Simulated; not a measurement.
**V_Si-H in SiO2 (P3_121), charge −2**

Wanted: the geometry of V_Si-H at charge −2 in SiO2 (P3_121), and the states that it brings. We take a cell of 72 host atoms with 1 Si taken out and 1 H put in.

Main program and level: unnamed code; plane-wave PAW DFT, r2SCAN; relaxation and single points of a defect supercell at fixed charge in a uniform background.

### Step 1. Set-up

The cell holds 72 atoms: 23 Si, 48 O and 1 H. Cell: a = 9.842 Å, b = 9.842 Å, c = 10.833 Å, α = 90.0°, β = 90.0°, γ = 120.0°. It derives from SiO2 (space group P3_121). Nearest the centre at fractional (0.266, 0.266, 0.500): H72 at 0.61 Å, O9 at 1.61 Å, O13 at 1.61 Å, O15 at 1.62 Å, O4 at 1.62 Å, Si29 at 3.06 Å, Si37 at 3.06 Å, Si11 at 3.06 Å. The cell carries charge −2.

Structure file:

```xyz
72
Lattice="9.8422 0.0000 0.0000 -4.9211 8.5236 0.0000 0.0000 0.0000 10.8331" Properties=species:S:1:pos:R:3 pbc="T T T"
Si    1.3066    2.2631    0.0000
Si   -1.1539    1.9987    3.6110
Si    2.3079    0.0000    1.8055
O     0.3072    1.7610    4.2497
O     0.7818    3.6474    0.6387
O    -1.0891    3.1152    2.4442
O     1.3715    1.1466    1.1668
O     3.2424    0.6144    2.9723
O     2.7678    2.5008    4.7778
Si   -1.1539    1.9987    9.0276
Si    2.3079    0.0000    7.2220
O     0.3072    1.7610    9.6663
O     0.7818    3.6474    6.0552
O    -1.0891    3.1152    7.8608
O     1.3715    1.1466    6.5833
O     3.2424    0.6144    8.3889
O     2.7678    2.5008   10.1944
Si   -1.1539    6.5249    0.0000
Si   -3.6145    6.2605    3.6110
Si   -0.1527    4.2618    1.8055
O    -2.1533    6.0228    4.2497
O    -1.6787    7.9092    0.6387
O    -3.5496    7.3770    2.4442
O    -1.0891    5.4084    1.1668
O     0.7818    4.8762    2.9723
O     0.3072    6.7626    4.7778
Si   -1.1539    6.5249    5.4165
Si   -3.6145    6.2605    9.0276
Si   -0.1527    4.2618    7.2220
O    -2.1533    6.0228    9.6663
O    -1.6787    7.9092    6.0552
O    -3.5496    7.3770    7.8608
O    -1.0891    5.4084    6.5833
O     0.7818    4.8762    8.3889
O     0.3072    6.7626   10.1944
Si    6.2277    2.2631    0.0000
Si    3.7672    1.9987    3.6110
Si    7.2290    0.0000    1.8055
O     5.2283    1.7610    4.2497
O     5.7029    3.6474    0.6387
O     3.8320    3.1152    2.4442
O     6.2926    1.1466    1.1668
O     8.1635    0.6144    2.9723
O     7.6889    2.5008    4.7778
Si    6.2277    2.2631    5.4165
Si    3.7672    1.9987    9.0276
Si    7.2290    0.0000    7.2220
O     5.2283    1.7610    9.6663
O     5.7029    3.6474    6.0552
O     3.8320    3.1152    7.8608
O     6.2926    1.1466    6.5833
O     8.1635    0.6144    8.3889
O     7.6889    2.5008   10.1944
Si    3.7672    6.5249    0.0000
Si    1.3066    6.2605    3.6110
Si    4.7684    4.2618    1.8055
O     2.7678    6.0228    4.2497
O     3.2424    7.9092    0.6387
O     1.3715    7.3770    2.4442
O     3.8320    5.4084    1.1668
O     5.7029    4.8762    2.9723
O     5.2283    6.7626    4.7778
Si    3.7672    6.5249    5.4165
Si    1.3066    6.2605    9.0276
Si    4.7684    4.2618    7.2220
O     2.7678    6.0228    9.6663
O     3.2424    7.9092    6.0552
O     1.3715    7.3770    7.8608
O     3.8320    5.4084    6.5833
O     5.7029    4.8762    8.3889
O     5.2283    6.7626   10.1944
H     1.8617    2.3532    5.1734
```

Screening for the image-charge correction: ε∞ = (2.49, 2.49, 2.52), ε0 = (4.64, 4.64, 4.86), computed on the host (DFPT, PBEsol, on the r2SCAN cell), and a cell off the functional's own equilibrium shifts the ionic part.

The cell's shortest repeat is 9.8 Å.

The total moment is held at 1 μB.

### Step 2. Relaxing the atoms, r2SCAN

Each atom starts 0.05 Å or so off its site in a random direction. Forces are taken at one point at (¼, ¼, ¼). The cell holds 2 electrons more than the neutral one, with a uniform background that keeps it neutral on the whole. The electron count is odd, so at least one spin is unpaired; this run locks the moment at 1 μB.

File qm2_M1.relax/input.yaml:

```yaml
crystal:
  lattice:
    - [4.92110207, 0.0, 0.0]
    - [-2.46055103, 4.2617994, 0.0]
    - [0.0, 0.0, 5.41653476]
  atoms:
    - { symbol: Si, position: [0.53102872, 0.53102872, 0.0] }
    - { symbol: Si, position: [0.0, 0.46897128, 0.66666667] }
    - { symbol: Si, position: [0.46897128, 0.0, 0.33333333] }
    - { symbol: O, position: [0.26903805, 0.413213, 0.78458424] }
    - { symbol: O, position: [0.586787, 0.85582505, 0.11791757] }
    - { symbol: O, position: [0.14417495, 0.73096195, 0.4512509] }
    - { symbol: O, position: [0.413213, 0.26903805, 0.21541576] }
    - { symbol: O, position: [0.73096195, 0.14417495, 0.5487491] }
    - { symbol: O, position: [0.85582505, 0.586787, 0.88208243] }
  supercell: [2, 2, 2]
  defects:
    - { vacancy: 9 }
    - { interstitial: { symbol: H, position: [0.327192, 0.276084, 0.477557] } }
total_charge: -2
basis:
  ecutwfc: 500
  xc_grid: 2
hamiltonian:
  xc: r2scan
  pseudopotentials: { kind: paw, paw: { folder: soft_1 } }
kpoints:
  mp_grid: { grid: [1, 1, 1], shift: [0.25, 0.25, 0.25] }
magnetization:
  spin_polarized: true
  initial_magnetization: 1
  spin_locking: { lock_magnetization: hard }
scf:
  occupations: { method: fixed }
  max_iter: 100
output:
  forces: true
  charged_corrections:
    epsilon: [2.49, 2.49, 2.52]
    static_epsilon: [4.64, 4.64, 4.86]
    defect_position: [0.265514, 0.265514, 0.5]
relax:
  f_tol: 0.02
  max_steps: 80
  random_displacement: { amplitude: 0.05, seed: 6447 }
checkpoint:
  write: "../qm2_M1.relax.run"
  compress: false
  write_wavefunctions: true
  write_every: 100000
```

On the command line:

```console
> dft run input.yaml --threads 4 --pin off --max-ram 15073MiB --backend cpu --events-out ev --progress --plain --runs-dir out
```

Numbers of over 12 decimals in the logs are rounded to 6 here.

Log:

```text
[... repeated set-up lines and file paths are left out, and long positions are rounded to six places ...]
Warning: This run holds its total moment fixed (magnetization.spin_locking.lock_magnetization: hard) and mixes its density by anderson or broyden (scf.mixing.algorithm, typed or taken by auto). [...]
Engine: dft, aarch64-unknown-linux-gnu
Pseudopotentials: kind: paw
Pseudopotential: Si, paw, valence charge 4, recommended cutoff 500 eV (meta_gga), soft_1/Si.paw
Pseudopotential: O, paw, valence charge 6, recommended cutoff 500 eV (meta_gga), soft_1/O.paw
Pseudopotential: H, paw, valence charge 1, recommended cutoff 500 eV (meta_gga), soft_1/H.paw
Functional definition: r2SCAN
  parameter k0 = 0.174
  parameter k1 = 0.065
  parameter a1 = 4.9479
  exchange = r2scan_x(k0 = k0, k1 = k1, a1 = a1)
  correlation = r2scan_c
Crystal: 72 atoms, lattice volume = 908.797 Å³
Basis set: ecut = 500 eV, 23025 PW (Γ), exchange–correlation on 144×144×160 points (8 copies of the dense FFT grid, shifted against one another)
Bands: 264, of which v1, the nominal top of the filled ones, is band 192 counted from 1 (191 counted from 0)
Symmetry: 1 space group operations
k-points: 1
Non-local potential: Si, projectors of the file, l = 0: 2, l = 1: 2, l = 2: 1
Non-local potential: O, projectors of the file, l = 0: 2, l = 1: 2, l = 2: 1
Non-local potential: H, projectors of the file, l = 0: 2, l = 1: 1
PAW form: soft (Blöchl's): semilocal exchange-correlation on the pseudo side does not see the compensation charge
PAW frozen core: Si, regenerated for the run's functional (the file was generated under x = pbe(κ = 0.804, μ = 0.219515), c = pbe(β = 0.066725))
PAW frozen core: O, regenerated for the run's functional (the file was generated under x = pbe(κ = 0.804, μ = 0.219515), c = pbe(β = 0.066725))
PAW one-centre angular grid: Si, 302 points (default); XC on 160 Gauss nodes
PAW one-centre angular grid: O, 302 points (default); XC on 160 Gauss nodes
PAW one-centre angular grid: H, 302 points (default); XC on 160 Gauss nodes
Initial density: superposition of atomic densities (chi_scale 0.1, normalization cell, long waves kept (reshape's long-wave potential 0.24 eV rms))
Starting moments: Σ|m| = 1 μB on 72 of 72 sites
Initial wavefunctions: pseudopotential atomic-orbital guess
Functional: x = r2scan, c = r2scan; τ floored in thin density (d = 2e-4 eV/Å³)
SCF iter   1: F=—  HF=-42097.166871 eV  |F-HF|=—  |Δ(HF+E_count)|=         —  Δρ=6.13e-2 (↑6.02e-2 ↓6.13e-2)  dr2=1.23e2  dr2_τ=3.80e0  dr2_m=6.42e-1  M=1.000 μB ∫|m|=1.050 μB  β_m=1.20  ethr=3.10e-3  ⟨swp⟩=6.0  Hψ=1726  notcnv=0  defer=138
preconditioner: auto → Resta (q_TF=auto, 2.362 Å⁻¹)  ε∞=2.6  [insulator: Δε(μ)=0.115 eV  Ē_g=18.924 eV  n_scr=212 (ndim 8)  ℏωp=24.1 eV  f_vac=0.007  ε∞_Penn≈2.6]
spin=Collinear: Resta preconditioning applied to the charge; magnetization (m = ρ↑ − ρ↓) channel mixes plain (no charge-response kernel on spin).
SCF iter   2: F=—  HF=-42075.156297 eV  |F-HF|=—  |Δ(HF+E_count)|=    2.20e1  Δρ=3.06e-2 (↑3.06e-2 ↓3.04e-2)  dr2=3.22e1  dr2_τ=3.70e-1  dr2_m=5.86e-3  M=1.000 μB ∫|m|=1.125 μB  β_m=1.20  ethr=3.10e-3  ⟨swp⟩=3.0  Hψ=941  notcnv=0  defer=140  κ⁻¹=1.0e0(r=1)
SCF iter   3: F=—  HF=-42073.922192 eV  |F-HF|=—  |Δ(HF+E_count)|=    1.23e0  Δρ=2.33e-2 (↑1.60e-2 ↓2.33e-2)  dr2=7.93e0  dr2_τ=1.59e-1  dr2_m=5.89e-1  M=1.000 μB ∫|m|=1.224 μB  β_m=1.20  ethr=3.10e-3  ⟨swp⟩=3.0  Hψ=851  notcnv=0  defer=139  κ⁻¹=1.0e-1(r=2)
SCF iter   4: F=—  HF=-42074.126907 eV  |F-HF|=—  |Δ(HF+E_count)|=   2.05e-1  Δρ=1.46e-2 (↑1.31e-2 ↓1.46e-2)  dr2=4.21e0  dr2_τ=6.29e-2  dr2_m=4.01e-2  M=1.000 μB ∫|m|=1.165 μB  β_m=1.20  ethr=2.07e-3  ⟨swp⟩=2.0  Hψ=839  notcnv=0  defer=140  κ⁻¹=1.9e-2(r=3)
SCF iter   5: F=—  HF=-42074.736004 eV  |F-HF|=—  |Δ(HF+E_count)|=   6.09e-1  Δρ=2.06e-2 (↑7.13e-3 ↓2.06e-2)  dr2=5.18e0  dr2_τ=1.21e-1  dr2_m=8.10e-1  M=1.000 μB ∫|m|=1.219 μB  β_m=1.20  ethr=1.10e-3  ⟨swp⟩=3.0  Hψ=694  notcnv=0  defer=141  κ⁻¹=8.3e-3(r=4)
SCF iter   6: F=—  HF=-42074.652196 eV  |F-HF|=—  |Δ(HF+E_count)|=   8.38e-2  Δρ=1.26e-2 (↑5.40e-3 ↓1.26e-2)  dr2=2.16e0  dr2_τ=4.03e-2  dr2_m=2.55e-1  M=1.000 μB ∫|m|=1.154 μB  β_m=1.20  ethr=1.10e-3  ⟨swp⟩=2.0  Hψ=836  notcnv=0  defer=141  κ⁻¹=2.8e-3(r=5)
SCF iter   7: F=—  HF=-42074.689161 eV  |F-HF|=—  |Δ(HF+E_count)|=   3.70e-2  Δρ=8.90e-3 (↑2.47e-3 ↓8.90e-3)  dr2=1.03e0  dr2_τ=1.93e-2  dr2_m=1.57e-1  M=1.000 μB ∫|m|=1.144 μB  β_m=1.20  ethr=5.63e-4  ⟨swp⟩=3.0  Hψ=769  notcnv=0  defer=141  κ⁻¹=9.5e-4(r=6)
SCF iter   8: F=—  HF=-42074.681893 eV  |F-HF|=—  |Δ(HF+E_count)|=   7.27e-3  Δρ=4.31e-3 (↑1.29e-3 ↓4.31e-3)  dr2=2.46e-1  dr2_τ=5.74e-3  dr2_m=3.62e-2  M=1.000 μB ∫|m|=1.127 μB  β_m=1.20  ethr=2.68e-4  ⟨swp⟩=2.0  Hψ=764  notcnv=0  defer=141  κ⁻¹=8.1e-4(r=7)
SCF iter   9: F=—  HF=-42074.687730 eV  |F-HF|=—  |Δ(HF+E_count)|=   5.84e-3  Δρ=1.10e-3 (↑7.56e-4 ↓1.10e-3)  dr2=1.72e-2  dr2_τ=3.51e-4  dr2_m=1.07e-3  M=1.000 μB ∫|m|=1.123 μB  β_m=1.20  ethr=6.43e-5  ⟨swp⟩=2.0  Hψ=765  notcnv=0  defer=141  κ⁻¹=5.9e-5(r=8)
SCF iter  10: F=—  HF=-42074.692314 eV  |F-HF|=—  |Δ(HF+E_count)|=   4.58e-3  Δρ=6.86e-4 (↑4.87e-4 ↓6.86e-4)  dr2=6.54e-3  dr2_τ=1.20e-4  dr2_m=4.88e-4  M=1.000 μB ∫|m|=1.123 μB  β_m=1.20  ethr=4.48e-6  ⟨swp⟩=3.0  Hψ=691  notcnv=0  defer=141  κ⁻¹=4.5e-5(r=8)
SCF iter  11: F=—  HF=-42074.695844 eV  |F-HF|=—  |Δ(HF+E_count)|=   3.53e-3  Δρ=2.82e-4 (↑1.61e-4 ↓2.82e-4)  dr2=1.07e-3  dr2_τ=1.50e-5  dr2_m=9.75e-5  M=1.000 μB ∫|m|=1.121 μB  β_m=1.20  ethr=1.71e-6  ⟨swp⟩=2.0  Hψ=689  notcnv=0  defer=141  κ⁻¹=2.3e-5(r=8)
SCF iter  12: F=—  HF=-42074.696181 eV  |F-HF|=—  |Δ(HF+E_count)|=   3.37e-4  Δρ=2.40e-4 (↑9.77e-5 ↓2.40e-4)  dr2=7.67e-4  dr2_τ=1.06e-5  dr2_m=8.90e-5  M=1.000 μB ∫|m|=1.121 μB  β_m=1.20  ethr=2.79e-7  ⟨swp⟩=2.0  Hψ=684  notcnv=0  defer=141  κ⁻¹=2.9e-6(r=8)
SCF iter  13: F=—  HF=-42074.696265 eV  |F-HF|=—  |Δ(HF+E_count)|=   8.43e-5  Δρ=8.87e-5 (↑4.52e-5 ↓8.87e-5)  dr2=1.17e-4  dr2_τ=1.51e-6  dr2_m=1.02e-5  M=1.000 μB ∫|m|=1.121 μB  β_m=1.20  ethr=2.00e-7  ⟨swp⟩=2.0  Hψ=550  notcnv=0  defer=141  κ⁻¹=2.5e-6(r=8)
SCF iter  14: F=—  HF=-42074.696283 eV  |F-HF|=—  |Δ(HF+E_count)|=   1.82e-5  Δρ=2.95e-5 (↑2.20e-5 ↓2.95e-5)  dr2=1.53e-5  dr2_τ=1.73e-7  dr2_m=7.49e-7  M=1.000 μB ∫|m|=1.121 μB  β_m=1.20  ethr=3.05e-8  ⟨swp⟩=3.0  Hψ=696  notcnv=0  defer=141  κ⁻¹=9.1e-7(r=8)
SCF iter  15: F=—  HF=-42074.696287 eV  |F-HF|=—  |Δ(HF+E_count)|=   4.16e-6  Δρ=1.97e-5 (↑1.09e-5 ↓1.97e-5)  dr2=5.44e-6  dr2_τ=9.58e-8  dr2_m=6.69e-7  M=1.000 μB ∫|m|=1.121 μB  β_m=1.20  ethr=2.61e-9  ⟨swp⟩=4.0  Hψ=1257  notcnv=0  κ⁻¹=4.7e-6(r=8)
[...]
SCF iter   3: F=—  HF=-42078.904321 eV  |F-HF|=—  |Δ(HF+E_count)|=   1.20e-5  Δρ=9.69e-5 (↑6.79e-5 ↓9.69e-5)  dr2=1.47e-4  dr2_τ=2.68e-6  dr2_m=9.59e-6  M=1.000 μB ∫|m|=1.120 μB  β_m=1.20  ethr=5.81e-8  ⟨swp⟩=2.0  Hψ=543  notcnv=0  defer=136  κ⁻¹=9.2e-2(r=2)
SCF iter   4: F=—  HF=-42078.904331 eV  |F-HF|=—  |Δ(HF+E_count)|=   1.02e-5  Δρ=6.69e-5 (↑5.63e-5 ↓6.69e-5)  dr2=9.27e-5  dr2_τ=1.07e-6  dr2_m=1.36e-6  M=1.000 μB ∫|m|=1.120 μB  β_m=1.20  ethr=3.83e-8  ⟨swp⟩=2.0  Hψ=683  notcnv=0  defer=136  κ⁻¹=9.4e-3(r=3)
SCF iter   5: F=—  HF=-42078.905077 eV  |F-HF|=—  |Δ(HF+E_count)|=   7.46e-4  Δρ=9.50e-5 (↑2.83e-5 ↓9.50e-5)  dr2=1.05e-4  dr2_τ=2.61e-6  dr2_m=1.77e-5  M=1.000 μB ∫|m|=1.120 μB  β_m=1.20  ethr=2.42e-8  ⟨swp⟩=2.5  Hψ=686  notcnv=0  defer=136  κ⁻¹=1.8e-3(r=4)
SCF iter   6: F=—  HF=-42078.905074 eV  |F-HF|=—  |Δ(HF+E_count)|=   3.20e-6  Δρ=1.27e-5 (↑1.17e-5 ↓1.27e-5)  dr2=2.86e-6  dr2_τ=5.76e-8  dr2_m=1.74e-7  M=1.000 μB ∫|m|=1.120 μB  β_m=1.20  ethr=2.42e-8  ⟨swp⟩=2.5  Hψ=686  notcnv=0  defer=136  κ⁻¹=5.3e-4(r=5)
SCF iter   7: F=—  HF=-42078.905074 eV  |F-HF|=—  |Δ(HF+E_count)|=   4.30e-7  Δρ=7.77e-6 (↑7.01e-6 ↓7.77e-6)  dr2=1.09e-6  dr2_τ=1.89e-8  dr2_m=3.11e-8  M=1.000 μB ∫|m|=1.120 μB  β_m=1.20  ethr=7.46e-10  ⟨swp⟩=3.0  Hψ=689  notcnv=0  defer=136  κ⁻¹=2.5e-4(r=6)
SCF iter   8: F=—  HF=-42078.905074 eV  |F-HF|=—  |Δ(HF+E_count)|=   2.93e-7  Δρ=2.25e-6 (↑1.94e-6 ↓2.25e-6)  dr2=1.02e-7  dr2_τ=2.32e-9  dr2_m=2.60e-9  M=1.000 μB ∫|m|=1.120 μB  β_m=1.20  ethr=2.83e-10  ⟨swp⟩=2.0  Hψ=687  notcnv=0  defer=136  κ⁻¹=3.7e-5(r=7)
SCF iter   9: F=-42078.905074 eV  HF=-42078.905074 eV  |F-HF|=2.03e-8  |Δ(HF+E_count)|=   5.92e-8  Δρ=1.10e-6 (↑1.04e-6 ↓1.10e-6)  dr2=2.54e-8  dr2_τ=5.53e-10  dr2_m=4.95e-10  M=1.000 μB ∫|m|=1.120 μB  ethr=2.61e-11  ⟨swp⟩=4.0  Hψ=1289  notcnv=0
SCF 16 converged in 9 iterations: F = -42078.905074 eV  dr2 = 2.54e-8
relax step  16: F+E_penalty+E_count = -42078.90507438 eV  Δ(F+E_penalty+E_count) = -3.158e-4 eV  max|allowed force component| = 1.709e-2 eV/Å  Δτ_max = 0.0055 Å  (9 SCF iters, accepted)
NSCF: frozen V_eff on 1 k-points
the band table was solved once a step of the walk had ended and its energy, with any forces and stress, was formed, with the checks that follow a solve (2878 applications of the Hamiltonian). They found nothing against the state; [...]
iter 1 solved again at ethr=6.65e-12 eV; its pass at ethr=3.10e-3 eV (dr2=2.55e-8 eV) is discarded
SCF iter   1: F=—  HF=-42078.905074 eV  |F-HF|=—  |Δ(HF+E_count)|=         —  Δρ=1.10e-6 (↑1.04e-6 ↓1.10e-6)  dr2=2.54e-8  dr2_τ=5.52e-10  dr2_m=4.97e-10  M=1.000 μB ∫|m|=1.120 μB  β_m=1.20  ethr=6.65e-12  ⟨swp⟩=1.0  Hψ=1468  notcnv=0
SCF iter   2: F=-42078.905074 eV  HF=-42078.905074 eV  |F-HF|=1.29e-8  |Δ(HF+E_count)|=   9.79e-9  Δρ=7.86e-7 (↑7.58e-7 ↓7.86e-7)  dr2=1.49e-8  dr2_τ=2.50e-10  dr2_m=1.81e-11  M=1.000 μB ∫|m|=1.120 μB  ethr=6.64e-12  ⟨swp⟩=2.5  Hψ=918  notcnv=0
SCF 17 converged in 2 iterations: F = -42078.905074 eV  dr2 = 1.49e-8
NSCF: frozen V_eff on 1 k-points
the band table was solved once a step of the walk had ended and its energy, with any forces and stress, was formed, with the checks that follow a solve (1836 applications of the Hamiltonian). They found nothing against the state; [...]
SCF converged after 2 iterations
Stability not checked: this state was not tested for a lower state beside it, because the mixer in use, unlike msr1, does not test its closes by its own steps (another_mixer; see scf.mixing.algorithm and scf.lower_state_search)
Magnetization: 1.0000 μB (192.0000 up, 191.0000 down)
Absolute magnetization: 1.1206 μB (∫|ρ↑−ρ↓|, with the PAW one-centre terms)
Spin contamination: 0.0071 ħ² per cell (⟨S²⟩ above its minimum at these occupations)
Per-site moments (μB) at R_I (Å): [(5.316438548362903e-7, 0.663961), (0.000245247, 0.654896), (-2.234264274988665e-5, 0.662179), [... 69 left out ...]
Free energy (F): -42078.905074 eV
Harris-Foulkes:  -42078.905074 eV  (|F-HF|=1.29e-8)
Internal energy: -42078.905074 eV  (E = F + TS)
E sigma→0 (E₀):  -42078.905074 eV
Fermi energy:    3.775020 (↑ 3.685321, ↓ 3.775020) eV
--- Per-component energies (eV) ---
  E_band       = -1974.520742
  E_kinetic    = 9376.060580
  E_local      = -23389.667008  (includes V_loc(G=0)·N_el)
  E_nonlocal   = 2975.808728
  E_hartree    = 8570.998870
  E_xc         = -4689.360886
  E_vxc        = -6201.602282  (∫ρ·V_xc dr)
  E_paw        = -19884.558655  (= ΣΔE_a)
  E_vpaw       = -2266.246920  (= ΣTr[D̂ρ^β])
  E_aug_tail   = 0.013529  (compensation charges beyond the density's cutoff)
  E_vtau       = 389.115099  (kinetic-family band-sum trace: ∫τ·v_τ [+ j·A + Jᵃ·Aᵃ] dr)
  E_ewald      = -15034.909096
  E_core_change = -3.291135  (= ΣΔE_core)
  E_smearing   = -0.000000  (= −TS)
  E_closure    = -0.000000  (closes the sum)
  E_deformation_potential = -23.215707  (in the stress; not in F)
  Σ components = -42078.905074   (vs F -42078.905074, Δ=0.00e0)
--- Forces (eV/Å), atoms counted from 1 ---
  atom   1  Si    -0.00170969    -0.00143047    -0.00640550
  atom   2  Si     0.00880502    -0.00527708    -0.00166651
  [... 1 atom left out ...]
  atom   4  O     -0.00178983     0.00131479    -0.00334529
  [... 4 atoms left out ...]
  atom   9  O      0.00192755    -0.00533145    -0.01218648
  [... 1 atom left out ...]
  atom  11  Si    -0.00015937    -0.00246109     0.00160945
  [... 1 atom left out ...]
  atom  13  O     -0.00703682     0.00705927     0.01053007
  [... 1 atom left out ...]
  atom  15  O     -0.00251372    -0.00118877    -0.00133491
  [... 13 atoms left out ...]
  atom  29  Si     0.01165632     0.00500330    -0.01707698
  [... 7 atoms left out ...]
  atom  37  Si     0.00703704     0.00441924     0.00023058
  [... 6 atoms left out ...]
  atom  44  O      0.00325630     0.00196304     0.00080045
  [... 27 atoms left out ...]
  atom  72  H     -0.00264546    -0.00062079     0.00533856
  max |Σ_I F_I| component: 1.45e-3 eV/Å
--- Charged-cell corrections in eV (Makov–Payne, q = -2.000 e, ε = [4.640, 4.640, 4.860]) ---
  F (periodic)     = -42078.905074  (uncorrected; the corrections below are reported, never added to it)
  E_corr1          = +1.791898  (monopole, q²α_M/2ε̄L, of the cell on which ε is isotropic)
  F Makov-Payne    = -42077.113176  (F + E_corr1; no measured alignment; for a localised charge, not one spread in a band: unchecked)
  no potential alignment in this run, which stands beside a crystal: run the host's input off dft write-host-input, and read the two finished runs by dft place-levels (neither reads a slab, a wire or a sheet, whose cell leaves a vacuum)
--- Band table (eV) ---
  k-point 0 ↑: bands = ["-18.5884", "-18.4234", "-18.4034", "-18.3577", [... 256 left out ...] "14.7012", "14.7804", "14.8214", "14.8563"]
  k-point 0 ↓: bands = ["-18.5878", "-18.4220", "-18.4023", "-18.3569", [... 256 left out ...] "14.7134", "14.7907", "14.8359", "14.8614"]
--- Relaxed structure (16 steps of the walk, 15 accepted, 0 SCFs on fresh bases) ---
  F+E_penalty+E_count = -42078.90507438 eV   max|allowed force component| = 1.709e-2 eV/Å
  atoms:
    - { symbol: Si, position: [0.261952, 0.262501, -0.000718] }
    - { symbol: Si, position: [0.008560, 0.218548, 0.344803] }
    [... 1 atom left out ...]
    - { symbol: O, position: [0.131529, 0.168206, 0.387167] }
    [... 4 atoms left out ...]
    - { symbol: O, position: [0.464647, 0.321724, 0.459792] }
    [... 1 atom left out ...]
    - { symbol: Si, position: [0.218657, 0.005757, 0.656558] }
    [... 1 atom left out ...]
    - { symbol: O, position: [0.323277, 0.465543, 0.539118] }
    [... 1 atom left out ...]
    - { symbol: O, position: [0.171024, 0.130607, 0.613173] }
    [... 13 atoms left out ...]
    - { symbol: Si, position: [0.249893, 0.503676, 0.650822] }
    [... 7 atoms left out ...]
    - { symbol: Si, position: [0.502653, 0.248323, 0.344845] }
    [... 6 atoms left out ...]
    - { symbol: O, position: [0.931110, 0.280395, 0.448280] }
    [... 27 atoms left out ...]
    - { symbol: H, position: [0.391816, 0.363228, 0.485018] }
```

Run time: 9.7 min. Hardware: 4 threads of Arm Neoverse V2, shared host; peak memory 3.6 GiB; 38 min of CPU time.

(Continued in part 2 of 3.)

[Logs are printed without paths, hosts, clocks, repeated set-up lines and the standing remarks that a program may print on its own settings, such as how far it seeks lower states.]

[Hosts, paths, dates, database ids (printed as entryN), source tags and the programs' standing remarks are cut or masked in the printed files.]

[A defect's name tells the site on which it was built; relaxed atoms can leave that site.]

[For some hosts the program warned that the k-mesh of the response run may be too coarse for force constants and the static dielectric constant; such warnings are not shown here.]
